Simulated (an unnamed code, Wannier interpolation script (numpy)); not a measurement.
# Strain and the Hall conductivities of Hf, part 2 of 2

Aim: follow the Hall conductivities of Hf as the cell is strained.

unnamed code; PBEsol, plane waves, spinors with spin–orbit coupling; Wannier interpolation.

So far. Step 7 (Interpolation on dense meshes): The model follows the run's bands within 1.5 eV of the Fermi energy to 24 meV r.m.s. and 149 meV at worst, inside the 50 and 400 meV that were set as limits. Step 7 (Interpolation on dense meshes): On the meshes from coarse to fine the spin Hall component z:xy at 300 K reads -316, -311 and -311 (hbar/e) S/cm. The last step changes it by under 1 %, so at the Fermi energy the sum has settled for this model.

### 8. SCF on spinors, the unnamed code

Level of this step: PBEsol plane-wave DFT on spinors with spin-orbit coupling, PAW potentials (unnamed code).

The cell is changed (volume strain +0.060, counted from the unstrained cell), and the chain is run anew.

The cell differs from the one that the last finished run ended in (a 3.228 → 3.259 Å, b 3.228 → 3.259 Å, c 5.108 → 5.157 Å).

File input.yaml:

```yaml
crystal:
  lattice:
    - [3.25939631, 0.0, 0.0]
    - [-1.62969815, 2.82272, 0.0]
    - [0.0, 0.0, 5.15699773]
  atoms:
    - { symbol: Hf, position: [0.3333333333, 0.6666666667, 0.25] }
    - { symbol: Hf, position: [0.6666666667, 0.3333333333, 0.75] }
kpoints:
  mp_grid: { grid: [7, 7, 4] }
  band_path:
    path:
      - [0.0, 0.0, 0.0]
      - [0.5000000006, 3.0e-10, 0.0]
      - [0.3333333337, 0.3333333332, 0.0]
      - [0.0, 0.0, 0.0]
      - [0.0, 0.0, 0.5]
      - [0.5000000006, 3.0e-10, 0.5]
    npoints: 15
scf:
  occupations: { method: fermi_dirac, width: 0.05 }
  n_extra_bands: 30
  max_iter: 120
hamiltonian:
  xc: pbesol
magnetization:
  noncollinear: true
  spin_orbit: true
output:
  write_bands: true
  eigenvalues: true
checkpoint:
  write: ck
```

The run is started by

```
dft run input.yaml --threads 4 --pin off --max-ram 9216MiB --backend cpu --events-out ev --progress --plain --runs-dir out
```

Numbers of over 12 decimals in the logs are rounded to 6 here.

The log of the run:

```text
[...]
Crystal: 2 atoms, lattice volume = 47.446 Å³
Basis set: ecut = 420 eV, 965 PW (Γ)
Bands: 82, of which v1, the nominal top of the filled ones, is band 52 counted from 1 (51 counted from 0)
Symmetry: 24 space group operations + 24 with time reversal
[...]
k-points: 24 of 196
Projection manifold: j_resolved (fully-relativistic pseudo-atomic orbitals)
[...]
k-point 0: bands = [... 48 lower, 18.9123, 18.9123, 19.4496, 19.4496, 19.8300, 19.8300, 19.8463, 19.8463, ... 26 higher]
  k-point 1: bands = [... 48 lower, 18.4769, 18.4769, 19.2992, 19.2992, 19.3997, 19.3997, 19.6456, 19.6456, ... 26 higher]
  k-point 2: bands = [... 48 lower, 18.6422, 18.6422, 18.6422, 18.6422, 19.3848, 19.3848, 19.3848, 19.3848, ... 26 higher]
  k-point 23: bands = [... 48 lower, 17.4824, 17.4824, 17.6103, 17.6103, 18.1548, 18.1548, 18.3285, 18.3285, ... 26 higher]
[key lines of the parts left out:]
SCF converged after 8 iterations
Magnetization: |M| = 0.0000 μB,  M = (+0.0000, +0.0000, +0.0000) μB
Free energy (F): -31232.362120 eV
Fermi energy:    18.498773 eV
```

Run time: 13 s. Hardware: 4 threads of Intel Xeon Platinum 8259CL at 2.50GHz (Skylake/Cascade Lake), shared host; peak memory 0.74 GiB.

Read from the output:

| Quantity | Value |
| --- | --- |
| Fermi energy | 18.50 eV |

The run, held to time reversal, converged; its Fermi energy lies at 18.50 eV on this program's zero.

### 9. Overlaps and projections

The Wannier step is made anew for this run.

Trial orbitals: Hf 6s, Hf 6p and Hf 5d (36 spinor functions). The windows are counted from the Fermi energy of the run before: outer to 30.1 eV above it, frozen to 3.0 eV.

input.yaml, the sections that differ from step 8:

```yaml
kpoints:
  mp_grid: { grid: [7, 7, 4] }
checkpoint:
  read: ck
output:
  wannier:
    kmesh: [5, 5, 3]
    projections:
      - { species: Hf, l: s, shell: 6 }
      - { species: Hf, l: p, shell: 6 }
      - { species: Hf, l: d, shell: 5 }
    seedname: w
    disentanglement: { window: [11.18, 48.63], frozen_window: [11.18, 21.5] }
# crystal, scf, hamiltonian, magnetization: as in step 8
```

The log of the run:

```text
[...]
Crystal: 2 atoms, lattice volume = 47.446 Å³
Basis set: ecut = 420 eV, 965 PW (Γ)
Bands: 82, of which v1, the nominal top of the filled ones, is band 52 counted from 1 (51 counted from 0)
Symmetry: 24 space group operations + 24 with time reversal
[...]
k-points: 24 of 196
Projection manifold: j_resolved (fully-relativistic pseudo-atomic orbitals)
[...]
k-point 0: bands = [... 48 lower, 18.9123, 18.9123, 19.4496, 19.4496, 19.8300, 19.8300, 19.8463, 19.8463, ... 26 higher]
  k-point 1: bands = [... 48 lower, 18.4769, 18.4769, 19.2992, 19.2992, 19.3997, 19.3997, 19.6456, 19.6456, ... 26 higher]
  k-point 2: bands = [... 48 lower, 18.6422, 18.6422, 18.6422, 18.6422, 19.3848, 19.3848, 19.3848, 19.3848, ... 26 higher]
  k-point 23: bands = [... 48 lower, 17.4824, 17.4824, 17.6103, 17.6103, 18.1548, 18.1548, 18.3285, 18.3285, ... 26 higher]
[key lines of the parts left out:]
SCF converged after 2 iterations
Magnetization: |M| = 0.0000 μB,  M = (+0.0000, +0.0000, +0.0000) μB
Free energy (F): -31232.362120 eV
Fermi energy:    18.498772 eV
```

The job ended after 29 s (4 threads; peak memory 1.1 GiB).

The run wrote the overlaps, projections and energies for the next step.

### 10. Berry-phase sums

The script again builds its own model from the overlaps and sums it.

File berry.in:

```
seed = w
model = projections
fermi_energy = 18.49877
temperature = 300
threads = 4
electrons = 8
meshes = 25 25 15  60 60 36  85 85 51
reduce_mesh = true
outer_window = 11.18 48.52
frozen_window = 11.18 21.50
subspace_iterations = 15
spread_steps = 150
start = atomic
l_leaves_out = 3 4  # p shells of the metals
broadening = 0.1
bands_file = bands.tsv
path = 0 0 0  0.5 3e-10 0  0.33333333 0.33333333 0  0 0 0  0 0 0.5  0.5 3e-10 0.5
check_window = 1.5
```

The run is started by

```
python berry.py berry.in
```

The log of the run:

```text
Wannier interpolation of Berry-phase quantities

 bands 110, functions 36, k-points 75 (5 5 3), neighbours 8
 states in the outer window: 62 to 64; frozen: 14 to 20
 subspace: Omega_I = 42.5086 A^2 after 15 iterations; least singular value of the projections 5.76e-02; spread descent 150 steps; share on the trial orbitals 0.9910
 total spread 55.2745 A^2
   n      centre (A)                     spread (A^2)
   1   -0.2744    2.5278    1.3330     1.5299
   2   -0.2707    2.5316    1.3330     1.5287
   3    1.9061    0.2982    3.9128     1.5302
   4    1.9039    0.2941    3.9109     1.5295
   5    0.0786    2.1661    0.5392     1.5957
   6    0.0979    2.1657    0.5410     1.5984
[...]
sums are averaged over 48 operations of the point group (24 with time reversal)
 Fermi level of the model for 8 electrons at 300 K: 18.4879 eV (-11 meV from the typed one)

 bands on the path within 1.5 eV of the Fermi level: miss against the run's own, r.m.s. 20.8 meV, largest 111 meV (1219 levels)
 model ready after 38 s

 anomalous Hall conductivity at the Fermi level (S/cm)
   mesh            T = 0: yz          zx          xy    |  T: yz          zx          xy       seconds   points summed
   25   25   15          0.0         0.0         0.0  |         0.0         0.0         0.0      11.4      9375
   60   60   36          0.0         0.0         0.0  |         0.0         0.0         0.0      11.1      9975
   85   85   51          0.0         0.0         0.0  |         0.0         0.0         0.0      24.4     22275
 mesh 25 25 15: spin Hall z:xy x:yz y:zx    -282.4     -91.9      86.7; orbital    2370.8    4267.2    4779.5; Nernst   0.000   0.000   0.000
 mesh 60 60 36: spin Hall z:xy x:yz y:zx    -281.0    -108.8      91.7; orbital    2374.3    4264.7    4774.4; Nernst   0.000   0.000   0.000
 mesh 85 85 51: spin Hall z:xy x:yz y:zx    -280.4    -105.5      90.1; orbital    2374.3    4264.1    4774.1; Nernst   0.000   0.000   0.000
 largest part removed by the averaging on the shifted mesh 25 25 15 (noise of model and mesh): ahc 8, shc 10, ohc 85

 at the Fermi level, T = 300 K: states below 8.000, density of states 1.558 /eV a cell
[...]
plasma energies xx yy zz (eV):    3.743    3.743    3.756
[...]
spin Hall conductivity ((hbar/e) S/cm); rows current, columns field
   x         0.0        0.0        0.0
             0.0        0.0     -105.5
             0.0      -90.1        0.0
   y         0.0        0.0      105.5
             0.0        0.0        0.0
            90.1        0.0        0.0
   z         0.0     -280.4        0.0
           280.4        0.0        0.0
             0.0        0.0        0.0
 orbital (atom-centred) Hall conductivity ((hbar/e) S/cm); rows current, columns field
   x         0.0        0.0        0.0
             0.0        0.0     4264.1
             0.0    -4774.1        0.0
   y         0.0        0.0    -4264.1
             0.0        0.0        0.0
          4774.1        0.0        0.0
   z         0.0     2374.3        0.0
         -2374.3        0.0        0.0
             0.0        0.0        0.0
[...]
done after 85 s
```

Run time: 85 s. Hardware: 4 threads; peak memory 0.59 GiB.

The model follows the run's bands within 1.5 eV of the Fermi energy to 21 meV r.m.s. and 111 meV at worst, inside the 50 and 400 meV that were set as limits.

On the meshes from coarse to fine the spin Hall component z:xy at 300 K reads -282, -281 and -280 (hbar/e) S/cm. The last step changes it by under 1 %, so at the Fermi energy the sum has settled for this model.

### 11. Trends

```
                 run  spin Hall conductivity ((hbar/e) S/cm)  miss along the path near the Fermi energy, r.m.s. (eV)  core-minutes
          unstrained                                    -367                                                  0.0258           8.1
volume strain +0.030                                    -311                                                  0.0239           8.4
volume strain +0.060                                    -280                                                  0.0208           8.5
```

The runs together, line z:xy. The spin Hall conductivity, z:xy by shift of the Fermi energy, zero at the neutral filling; values in (hbar/e) S/cm:

```
shift of the Fermi energy (eV)  unstrained  volume strain +0.030  volume strain +0.060
                         -1.50         814                   604                   630
                         -1.35        1204                  1173                  1162
                         -1.20         761                   835                   964
                         -1.05         556                   566                   605
                         -0.95         513                   494                   504
                         -0.80         499                   489                   489
                         -0.65        87.8                   146                   178
                         -0.50       -37.8                  -7.5                    17
                         -0.35        -192                  -201                  -220
                         -0.20        -511                  -480                  -459
                         -0.05        -457                  -394                  -355
                          0.00        -367                  -311                  -280
                          0.05        -251                  -209                  -187
                          0.20         196                   176                   162
                          0.35         322                   282                   250
                          0.50        99.9                  73.2                  45.4
                          0.65        -140                  -175                  -215
                          0.80        -661                  -704                  -802
                          0.95       -1095                 -1064                 -1083
                          1.05       -1038                 -1033                 -1112
                          1.20       -1134                 -1152                 -1197
                          1.35       -1096                 -1043                 -1032
                          1.50        -781                  -748                  -770
```

The three components z:xy, x:yz and y:zx, in (ħ/e) S/cm:

```
                 run  z:xy  x:yz  y:zx
          unstrained  -367   -71   100
volume strain +0.030  -311   -92   101
volume strain +0.060  -280  -106    90
```

### 12. Results

| Quantity | Value |
| --- | --- |
| spin Hall conductivity z:xy, unstrained | -367 (hbar/e) S/cm |
| spin Hall conductivity z:xy, volume strain +0.030 | -311 (hbar/e) S/cm |
| spin Hall conductivity z:xy, volume strain +0.060 | -280 (hbar/e) S/cm |

**Reading.** The component that moves most, z:xy, spans -367 to -280 (ħ/e) S/cm over the 3 runs whose values stand. Atoms moved with the cell and were not relaxed. The key l_leaves_out is set in some of the runs alone, so the orbital Hall values in their logs rest on different operators. Only the intrinsic part is computed; wherever there are carriers, scattering adds side-jump and skew parts of either sign.

[Logs and program files are shortened in this print: banners, set-up blocks, solver, clock and traceback lines can be left out without a mark of their own.]

[Logs are printed without paths, hosts, clocks, repeated set-up lines and the standing remarks that a program may print on its own settings, such as how far it seeks lower states.]

[Hosts, paths, dates, database ids (printed as entryN), source tags and the programs' standing remarks are cut or masked in the printed files.]

[Where a cell is said to come from a database of computed structures, the database is the Materials Project.]

[Lattice constants of own cells that a recipe calls measured were typed without a cited source.]
